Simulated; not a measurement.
# Bilayer T-MnO2: surface electronic structure, part 4 of 4

How far below the vacuum do the levels of bilayer T-MnO2 lie, and where along the normal do they sit?

DFT, PBEsol+U, plane-wave PAW, default files, scalar-relativistic.

So far, ionisation potential, upper face (eV): step 3 (relaxing the atoms) 8.32; step 4 (layer-resolved bands, DOS and potential) 8.32.

## (6) Before relaxation

System of this step: MnO2. The cell holds 6 atoms: 4 O and 2 Mn. Its edges and angles: a = 2.855 Å, b = 2.855 Å, c = 22.015 Å, α = 90.0°, β = 90.0°, γ = 120.0°. It derives from MnO2. How the cell was made: sheets cut from a layered crystal; 2 sheets. Regions: L1, 1 atom (1 O); L2, 1 atom (1 Mn); L3, 1 atom (1 O); mid, 1 atom (1 O); rest, 2 atoms (1 Mn and 1 O). Vacuum lies along c.

The unrelaxed cell shows how much of the result comes from relaxation.

input.yaml reads:

```yaml
crystal:
  lattice:
    - [2.854955437, 0.0, 0.0]
    - [-1.427477719, 2.472463935, 0.0]
    - [0.0, 0.0, 22.0150501733]
  atoms:
    - { symbol: O, position: [0.666666667, 0.333333333, 0.659323965] }
    - { symbol: Mn, position: [0.0, 0.0, 0.616076759], spin: 4.0 }
    - { symbol: O, position: [0.333333333, 0.666666667, 0.572829554] }
    - { symbol: O, position: [0.333333333, 0.666666667, 0.427170446] }
    - { symbol: Mn, position: [0.0, 0.0, 0.383923241], spin: 4.0 }
    - { symbol: O, position: [0.666666667, 0.333333333, 0.340676035] }
magnetization:
  spin_polarized: true
kpoints:
  mp_grid: { grid: [18, 18, 1] }
scf:
  occupations: { method: fermi_dirac, width: 0.05 }
  n_extra_bands: 8
hamiltonian:
  xc: pbesol
  pseudopotentials: { kind: paw }
  hubbard: [{ species: Mn, l: d, u_eff: 3.9 }]
output:
  forces: true
  write_potential: true
  volumetric_format: []
  efg: { contact_densities: true }
  dos:
    projected: true
    de: 0.05
    e_range: [-30, 12]
    method: { smearing: { sigma: 0.15, scheme: gaussian } }
  eigenstates:
    kpoints:
      - [0.33333333, 0.33333333, 0.0]
      - [0.31666667, 0.31666667, 0.0]
      - [0.3, 0.3, 0.0]
      - [0.28333333, 0.28333333, 0.0]
      - [0.26666667, 0.26666667, 0.0]
      - [0.25, 0.25, 0.0]
      # [... 40 more points ...]
      - [0.36666667, 0.26666667, 0.0]
      - [0.35, 0.3, 0.0]
    e_range: [-8.0, 4.0]
    unfold:
      supercell_matrix: [[1, 0, 0], [0, 1, 0], [0, 0, 1]]
      layers:
        axis: 3
        edges: [0.158982, 0.420792, 0.579208, 0.580116, 0.841018]
```

Launch:

```sh
dft run input.yaml --threads 4 --pin off --max-ram 12288MiB --backend cpu --events-out ev --progress --plain --runs-dir out
```

Numbers of over 12 decimals in the logs are rounded to 6 here.

The log of the run:

```text
[...]
Crystal: 6 atoms, lattice volume = 155.399 Å³
Basis set: ecut = 420 eV, 3061 PW (Γ), exchange–correlation on 40×40×300 points (8 copies of the dense FFT grid, shifted against one another)
Bands: 35, of which v1, the nominal top of the filled ones, is band 27 counted from 1 (26 counted from 0)
Symmetry: 12 space group operations
[...]
k-points: 37 of 324 (time reversal used)
[...]
Starting moments: Σ|m| = 8 μB on 2 of 6 sites
[...]
SCF iter   1: F=—  HF=-9978.494072 eV  |F-HF|=—  |Δ(HF+E_count)|=         —  Δρ=8.17e-2 (↑8.17e-2 ↓6.48e-2)  dr2=2.59e1  dr2_m=1.51e0  M=6.000 μB ∫|m|=7.240 μB  β_m=0.30  ethr=3.10e-3  ⟨swp⟩=9.2  Hψ=12254  notcnv=0
[...]
SCF iter  16: F=-9975.599266 eV  HF=-9975.599266 eV  |F-HF|=7.20e-9  |Δ(HF+E_count)|=   3.23e-9  Δρ=1.44e-6 (↑1.44e-6 ↓8.63e-7)  dr2=8.61e-9  dr2_m=1.01e-9  M=6.000 μB ∫|m|=6.892 μB  ethr=8.19e-11  ⟨swp⟩=8.0  Hψ=17099  notcnv=0
SCF 1 converged in 16 iterations: F = -9975.599266 eV  dr2 = 8.61e-9
[...]
SCF converged after 16 iterations
an eigenvalue changed by more than its tolerance at an iteration that met the thresholds in force, so the SCF went on 1 time: the last check found none over its tolerance
Magnetization: 6.0000 μB (30.0000 up, 24.0000 down)
Absolute magnetization: 6.8951 μB (∫|ρ↑−ρ↓|, with the PAW one-centre terms)
[...]
Per-site moments (μB) at R_I (Å): [(-0.094695, 0.785203), (2.755902, 0.785203), (-0.094731, 0.785203), (-0.094731, 0.785203), (2.755902, 0.785203), (-0.094695, 0.785203)]
Free energy (F): -9975.599266 eV
[...]
Internal energy: -9975.599266 eV  (E = F + TS)
E sigma→0 (E₀):  -9975.599266 eV
Fermi energy:    -0.798758 eV
[...]
--- Forces (eV/Å), atoms counted from 1 ---
  atom   1  O     -0.00000000    -0.00000000     0.08240461
  atom   2  Mn     0.00000000     0.00000000     0.01088565
  atom   3  O      0.00000000     0.00000000    -0.06458616
  atom   4  O      0.00000000     0.00000000     0.06458616
  atom   5  Mn    -0.00000000     0.00000000    -0.01088565
  atom   6  O     -0.00000000    -0.00000000    -0.08240461
  max |Σ_I F_I| component: 3.66e-17 eV/Å
[...]
atom   1  O  V_zz =    -3.108148   η = 0.0000   by run symmetry: allowed
[...]
atom   2  Mn V_zz =    +1.845628   η = 0.0000   by run symmetry: allowed
[...]
atom   3  O  V_zz =    -3.095349   η = 0.0000   by run symmetry: allowed
[...]
atom   4  O  V_zz =    -3.095349   η = 0.0000   by run symmetry: allowed
[...]
atom   5  Mn V_zz =    +1.845628   η = 0.0000   by run symmetry: allowed
[...]
atom   6  O  V_zz =    -3.108148   η = 0.0000   by run symmetry: allowed
[...]
--- Band table (eV; the first three rows and the last of 74) ---
  k-point 0 ↑: bands = [... 23 lower, -2.6096, -2.3753, -2.3753, -2.3635, -2.3635, -2.3284, -2.1470, 1.5538, ... 4 higher]
  k-point 1 ↑: bands = [... 23 lower, -2.6331, -2.6287, -2.5039, -2.3597, -2.3480, -2.1729, -2.0230, 1.4338, ... 4 higher]
  k-point 2 ↑: bands = [... 23 lower, -2.9635, -2.6841, -2.3548, -2.3320, -2.3203, -2.1036, -1.9337, 1.1133, ... 4 higher]
  k-point 36 ↓: bands = [... 23 lower, -3.6472, 1.4777, 1.4929, 1.9526, 1.9866, 1.9870, 2.0216, 2.9674, ... 4 higher]
Occupation matrices written to <dir>
```

It took 22 s on 4 threads of Intel Xeon Platinum 8488C (Sapphire Rapids), shared host; peak memory 0.83 GiB; 85 s of CPU time.

Numbers from this step:

```yaml
free_energy: -9975.5993 eV
fermi_energy: -0.7988 eV
absolute_magnetization: 6.895 μB
site_moments: -0.09470, 2.756, -0.09473, -0.09473, 2.756, -0.09470 μB
gap_on_the_k_mesh: 2.103 eV
ionisation_potential_upper_face: 8.360 eV
upper_vacuum_level_less_the_lowest_empty_level_kohn_sham_affinity: 6.257 eV
ionisation_potential_lower_face: 8.360 eV
```

A(k,E), total, spin up over k along the path and E. Zero: valence-band maximum.

Ten even steps from '_' (0.09 eV⁻¹) to '@' (6.62 eV⁻¹), each cell a mean:
```
____________________________________________________________
____________________________________________________________
________________..::==++****==--::........::::::....________
::::::::::::----==++==::::::====----------------======--::::
**********++====--::__________..----::::------------==++****
________........__________________..::::..__________________
____________________________________________________________
____________________________________________________________
__________..............__............______________________
____..::----==**##****++++++****##**==--..__________________
--==--::::==********##@@@@@@%%******##**==--::....::--====--
++======++++::..::--==------====::..::++##==++******++==++++
::::--++--..::----..__________..::----==++%%**==--......::::
--------------..____________________......--++****==--====--
::--==--::..______________________________..::==++%%%%++--::
@@##++==::..........::--==--::....______..::====----++##%%@@
--==============++****++==++******--::::============--------
======++====--==--::..______....--++####****++++============
......::--==++==....____________..--++####**++====::........
____....::==========--::::::::--==++==::..........----....__
========--::::==**##############**--..______________..--====
========------::::::--======----::----::..__________..--====
```
Columns: k along the path (Å⁻¹) from 0 to 3.47; rows upwards: E (eV) from -6.62 to 4.78.

Peaks of A(k,E) at the labelled points: for each region the eleven nearest the zero at most, each over 6 % of that point's highest, and the highest may be left out; weight and spread sum the levels within three half widths or 0.3 eV, so near peaks share levels. Peaks of the spectral function, the first 40 of 75 rows:

```tsv
point	weight on	E (eV)	A (1/eV)	weight near the peak	rms spread of levels (eV)
K	total	-6.14	6.586	4	0.01
K	total	-4.34	10.52	8	0.159
K	total	-3.28	8.776	6	0.103
K	total	-2.02	11.31	8	0.103
K	total	-0.98	6.493	4	0.064
K	total	2.58	6.602	4	0.039
K	total	3.38	4.629	6	0.237
K	total	3.86	7.15	6	0.237
K	top	-6.14	2.764	1.685	0.01
K	top	-4.34	3.808	2.843	0.157
K	top	-3.28	3.647	2.565	0.104
K	top	-2	3.902	2.715	0.096
K	top	-0.98	2.6	1.602	0.06
K	top	2.58	2.795	1.686	0.039
K	top	3.38	2.152	2.843	0.237
K	top	3.86	3.387	2.843	0.237
K	middle	-6.14	1.018	0.605	0.012
K	middle	-4.34	2.806	2.232	0.164
K	middle	-3.26	1.453	0.849	0.088
K	middle	-2.04	3.495	2.511	0.116
K	middle	-0.98	1.268	0.781	0.079
K	middle	2.58	0.975	0.607	0.036
K	middle	3.36	0.309	0.298	0.247
K	middle	3.86	0.36	0.298	0.247
Γ	total	-6.3	3.866	6	0.255
Γ	total	-5.8	6.965	5	0.19
Γ	total	-4.02	9.855	10	0.242
Γ	total	-3.56	8.069	10	0.242
Γ	total	-0.58	14.8	13	0.196
Γ	total	2.94	7.388	8	0.254
Γ	total	3.42	7.436	8	0.254
Γ	total	4.32	3.59	2	0.03
Γ	top	-6.3	1.614	2.599	0.251
Γ	top	-5.8	3.077	2.196	0.185
Γ	top	-4.02	3.87	4.169	0.244
Γ	top	-3.56	3.644	4.169	0.244
Γ	top	-0.58	5.024	4.422	0.194
Γ	top	2.94	3.486	3.504	0.253
Γ	top	3.42	2.999	3.504	0.253
Γ	top	4.32	1.567	0.88	0.03
```

From the valence-band maximum. The planar mean, electrostatic potential by z:

```tsv
z (Å)	planar mean, electrostatic potential (eV)
0	8.36
1	8.36
2	8.36
3	8.36
4	8.36
5	8.36
6	8.25
7	2.53
8	-12.3
9	-11.5
10	4.44
11	8.20
12	4.66
13	-11.3
14	-12.4
15	2.22
16	8.24
17	8.36
18	8.36
19	8.36
20	8.36
21	8.36
```

Levels are drawn here with a half width of 0.2 eV, so heights of A(k,E) don't compare between steps with other widths.

The two runs compared:

```tsv
quantity	this run	base run	difference
ionisation potential, upper face (eV)	8.3602	8.3192	0.0410
upper vacuum level less the lowest empty level (Kohn–Sham affinity) (eV)	6.2574	6.2899	-0.0325
gap on the k-mesh (eV)	2.1027	2.0294	0.0734
```

One result that differs is the gap on the k-mesh, 2.10 eV against 2.03 eV.

## (7) Constant-energy maps

Analysers record intensity over the zone at fixed energy, so the same weights are taken on a square grid of wave vectors.

input.yaml reads:

```yaml
crystal:
  lattice:
    - [2.8549554369, 3.0e-10, 0.0]
    - [-1.4274777187, 2.4724639349, 0.0]
    - [0.0, 0.0, 22.0150501733]
  atoms:
    - { symbol: O, position: [0.6666666667, 0.3333333333, 0.6547635174] }
    - { symbol: Mn, position: [0.0, 0.0, 0.6114083331], spin: 4.0 }
    - { symbol: O, position: [0.3333333333, 0.6666666667, 0.5680772318] }
    - { symbol: O, position: [0.3333333333, 0.6666666667, 0.4319227682] }
    - { symbol: Mn, position: [0.0, 0.0, 0.3885916669], spin: 4.0 }
    - { symbol: O, position: [0.6666666667, 0.3333333333, 0.3452364826] }
magnetization:
  spin_polarized: true
kpoints:
  mp_grid: { grid: [18, 18, 1] }
scf:
  occupations: { method: fermi_dirac, width: 0.05 }
  n_extra_bands: 8
hamiltonian:
  xc: pbesol
  pseudopotentials: { kind: paw }
  hubbard: [{ species: Mn, l: d, u_eff: 3.9 }]
output:
  forces: true
  write_potential: true
  volumetric_format: []
  eigenstates:
    kpoints:
      - [0.2838967, -0.262112, 0.0]
      - [0.3734096, -0.3068685, 0.0]
      - [0.4629225, -0.3516249, 0.0]
      - [-0.4475646, -0.3963814, 0.0]
      - [-0.3580517, -0.4411378, 0.0]
      - [-0.2685387, -0.4858943, 0.0]
      # [... 74 more points ...]
      - [-0.0895129, 0.0447565, 0.0]
      - [0.0, 0.0, 0.0]
    e_range: [-3.0, 1.5]
    unfold:
      supercell_matrix: [[1, 0, 0], [0, 1, 0], [0, 0, 1]]
      layers:
        axis: 3
        edges: [0.163542, 0.420614, 0.575277, 0.575377, 0.836457]
```

The log of the run:

```text
[...]
Crystal: 6 atoms, lattice volume = 155.399 Å³
Basis set: ecut = 420 eV, 3061 PW (Γ), exchange–correlation on 40×40×300 points (8 copies of the dense FFT grid, shifted against one another)
Bands: 35, of which v1, the nominal top of the filled ones, is band 27 counted from 1 (26 counted from 0)
Symmetry: 12 space group operations
[...]
k-points: 37 of 324 (time reversal used)
[...]
Starting moments: Σ|m| = 8 μB on 2 of 6 sites
[...]
SCF iter   1: F=—  HF=-9978.473574 eV  |F-HF|=—  |Δ(HF+E_count)|=         —  Δρ=8.16e-2 (↑8.16e-2 ↓6.47e-2)  dr2=2.59e1  dr2_m=1.51e0  M=6.000 μB ∫|m|=7.243 μB  β_m=0.30  ethr=3.10e-3  ⟨swp⟩=9.1  Hψ=12311  notcnv=0
[...]
SCF iter  15: F=-9975.590212 eV  HF=-9975.590213 eV  |F-HF|=3.18e-8  |Δ(HF+E_count)|=   3.47e-7  Δρ=5.13e-6 (↑5.13e-6 ↓2.84e-6)  dr2=4.89e-8  dr2_m=1.13e-8  M=6.000 μB ∫|m|=6.899 μB  ethr=1.85e-10  ⟨swp⟩=17.7  Hψ=24283  notcnv=0
SCF 1 converged in 15 iterations: F = -9975.590212 eV  dr2 = 4.89e-8
[...]
SCF converged after 15 iterations
Magnetization: 6.0000 μB (30.0000 up, 24.0000 down)
Absolute magnetization: 6.9028 μB (∫|ρ↑−ρ↓|, with the PAW one-centre terms)
[...]
Per-site moments (μB) at R_I (Å): [(-0.095840, 0.785694), (2.758511, 0.785584), (-0.095679, 0.785584), (-0.095679, 0.785584), (2.758511, 0.785584), (-0.095840, 0.785694)]
Free energy (F): -9975.590212 eV
[...]
Internal energy: -9975.590212 eV  (E = F + TS)
E sigma→0 (E₀):  -9975.590212 eV
Fermi energy:    -0.782275 eV
[...]
--- Forces (eV/Å), atoms counted from 1 ---
  atom   1  O     -0.00000000    -0.00000000     0.03911776
  atom   2  Mn    -0.00000000     0.00000000     0.03112747
  atom   3  O     -0.00000000     0.00000000    -0.00149017
  atom   4  O     -0.00000000     0.00000000     0.00149017
  atom   5  Mn     0.00000000     0.00000000    -0.03112747
  atom   6  O     -0.00000000    -0.00000000    -0.03911776
  max |Σ_I F_I| component: 7.42e-17 eV/Å
--- Band table (eV; the first three rows and the last of 74) ---
  k-point 0 ↑: bands = [... 23 lower, -2.5767, -2.3812, -2.3812, -2.3593, -2.3593, -2.3526, -2.0867, 1.5339, ... 4 higher]
  k-point 1 ↑: bands = [... 23 lower, -2.6422, -2.6284, -2.4578, -2.3656, -2.3440, -2.1919, -1.9729, 1.4133, ... 4 higher]
  k-point 2 ↑: bands = [... 23 lower, -2.9597, -2.7457, -2.3379, -2.3228, -2.3164, -2.1221, -1.8768, 1.0914, ... 4 higher]
  k-point 36 ↓: bands = [... 23 lower, -3.5769, 1.4748, 1.4968, 1.9365, 1.9825, 1.9831, 2.0338, 2.9506, ... 4 higher]
Occupation matrices written to <dir>
```

The job ended after 25 s (4 threads; peak memory 1 GiB).

Numbers from this step:

| Item | Value |
| --- | --- |
| free energy | -9975.5902 eV |
| Fermi energy | -0.7823 eV |
| absolute magnetization | 6.903 μB |
| site moments | -0.09584, 2.759, -0.09568, -0.09568, 2.759, -0.09584 μB |
| gap on the k-mesh | 2.029 eV |
| ionisation potential, upper face | 8.319 eV |
| upper vacuum level less the lowest empty level (Kohn–Sham affinity) | 6.290 eV |
| ionisation potential, lower face | 8.319 eV |

A(k, E = +0.00 eV), top over kx and ky. Zero: valence-band maximum; centre [0, 0, 0]; axes [1, 0, 0], [0, 1, 0].

Values in eV⁻¹, 12 rows by 16 columns, each cell a mean:
```
0.86 0.33 0.10 0.06 0.07 0.11 0.11 0.08 0.08 0.11 0.11 0.07 0.06 0.10 0.33 0.86
1.56 0.82 0.18 0.07 0.05 0.06 0.05 0.04 0.04 0.05 0.06 0.05 0.07 0.18 0.82 1.56
0.70 0.24 0.09 0.06 0.08 0.17 0.20 0.12 0.12 0.20 0.17 0.08 0.06 0.09 0.24 0.70
0.26 0.07 0.04 0.05 0.14 0.60 1.06 0.83 0.83 1.06 0.60 0.14 0.05 0.04 0.07 0.26
0.16 0.06 0.05 0.08 0.26 0.89 1.53 1.45 1.45 1.53 0.89 0.26 0.08 0.05 0.06 0.16
0.06 0.06 0.10 0.36 0.99 1.44 1.32 0.89 0.89 1.32 1.44 0.99 0.36 0.10 0.06 0.06
0.06 0.06 0.10 0.36 0.99 1.44 1.32 0.89 0.89 1.32 1.44 0.99 0.36 0.10 0.06 0.06
0.16 0.06 0.05 0.08 0.26 0.89 1.53 1.45 1.45 1.53 0.89 0.26 0.08 0.05 0.06 0.16
0.26 0.07 0.04 0.05 0.14 0.60 1.06 0.83 0.83 1.06 0.60 0.14 0.05 0.04 0.07 0.26
0.70 0.24 0.09 0.06 0.08 0.17 0.20 0.12 0.12 0.20 0.17 0.08 0.06 0.09 0.24 0.70
1.56 0.82 0.18 0.07 0.05 0.06 0.05 0.04 0.04 0.05 0.06 0.05 0.07 0.18 0.82 1.56
0.86 0.33 0.10 0.06 0.07 0.11 0.11 0.08 0.08 0.11 0.11 0.07 0.06 0.10 0.33 0.86
```
Columns: kx (Å⁻¹) from -1.58 to 1.58; rows upwards: ky (Å⁻¹) from -1.58 to 1.58.

A(k, E = -0.50 eV), top over kx and ky. Zero: valence-band maximum; centre [0, 0, 0]; axes [1, 0, 0], [0, 1, 0].

Values in eV⁻¹, 12 rows by 16 columns, each cell a mean:
```
2.58 1.76 1.13 0.47 0.66 1.38 1.31 0.95 0.95 1.31 1.38 0.66 0.47 1.13 1.76 2.58
3.14 1.79 1.17 0.99 0.24 0.34 0.28 0.14 0.14 0.28 0.34 0.24 0.99 1.17 1.79 3.14
2.65 1.90 1.16 0.38 0.73 1.44 1.58 1.36 1.36 1.58 1.44 0.73 0.38 1.16 1.90 2.65
2.23 0.79 0.13 0.33 1.13 1.50 2.06 2.93 2.93 2.06 1.50 1.13 0.33 0.13 0.79 2.23
1.66 0.37 0.23 0.64 1.59 2.63 3.56 3.93 3.93 3.56 2.63 1.59 0.64 0.23 0.37 1.66
0.70 0.35 1.23 1.55 2.32 3.55 4.50 5.15 5.15 4.50 3.55 2.32 1.55 1.23 0.35 0.70
0.70 0.35 1.23 1.55 2.32 3.55 4.50 5.15 5.15 4.50 3.55 2.32 1.55 1.23 0.35 0.70
1.66 0.37 0.23 0.64 1.59 2.63 3.56 3.93 3.93 3.56 2.63 1.59 0.64 0.23 0.37 1.66
2.23 0.79 0.13 0.33 1.13 1.50 2.06 2.93 2.93 2.06 1.50 1.13 0.33 0.13 0.79 2.23
2.65 1.90 1.16 0.38 0.73 1.44 1.58 1.36 1.36 1.58 1.44 0.73 0.38 1.16 1.90 2.65
3.14 1.79 1.17 0.99 0.24 0.34 0.28 0.14 0.14 0.28 0.34 0.24 0.99 1.17 1.79 3.14
2.58 1.76 1.13 0.47 0.66 1.38 1.31 0.95 0.95 1.31 1.38 0.66 0.47 1.13 1.76 2.58
```
Columns: kx (Å⁻¹) from -1.58 to 1.58; rows upwards: ky (Å⁻¹) from -1.58 to 1.58.

Levels are drawn here with a half width of 0.08 eV, so heights of A(k,E) don't compare between steps with other widths.

In the map at +0.00 eV the intensity peaks 0.59 Å⁻¹ from the map's centre (the map runs past the first zone), and 26 % of the points pass 30 % of that peak; the grid step of 0.20 Å⁻¹ is coarse against sharp contours.

## (8) Outcome

```yaml
ionisation_potential: 8.32 eV
electron_affinity_kohn_sham: 6.29 eV
```

**Reading.** The valence top of bilayer T-MnO2 lies 8.32 eV below the vacuum and the lowest empty level 6.29 eV. At 21.2 eV the valence spectrum has its highest listed peaks within 10.8 eV at 0.6 eV (O 2p), 1.2 eV (O 2p), 2.2 eV (O 2p), 4.0 eV (O 2p) and 4.4 eV (O 2p). At 1486.7 eV the valence spectrum has its highest listed peaks within 13 eV at 1.3 eV (mixed, Mn 3d leading), 2.2 eV (mixed, Mn 3d leading), 3.9 eV (Mn 3d), 4.5 eV (Mn 3d) and 4.9 eV (Mn 3d), and the deeper O 2s line at 16.8 eV is higher still. The shell named is the one with most of the intensity, cross sections included, not always the one with most states there. In the main run, from 1486.7 eV towards hard X-rays the O 2s share grows by 15 points, as its cross section falls more slowly with photon energy than those of the shells it gains on. With the starting positions, the ionisation potential moves from 8.32 to 8.36 eV. The state is magnetic, reached from one typed start. The structure comes from a computed Materials Project entry, not from a measurement. The in-plane lattice is the parent's, not this functional's own, and band edges are sensitive to such strain. The metal moments are parallel here, while many such compounds order antiferromagnetically, which changes gaps and band edges. The affinity uses the Kohn–Sham gap, which is too small, so the true affinity is lower and the true ionisation potential usually higher.

[Logs are printed without paths, hosts, clocks, repeated set-up lines and the standing remarks that a program may print on its own settings, such as how far it seeks lower states.]

[Hosts, paths, dates, database ids (printed as entryN), source tags and the programs' standing remarks are cut or masked in the printed files.]

[Maps of the electrostatic potential energy from the program leave out the sawtooth potential of an applied field or a dipole correction, so their vacuum need not be flat; work functions include it.]
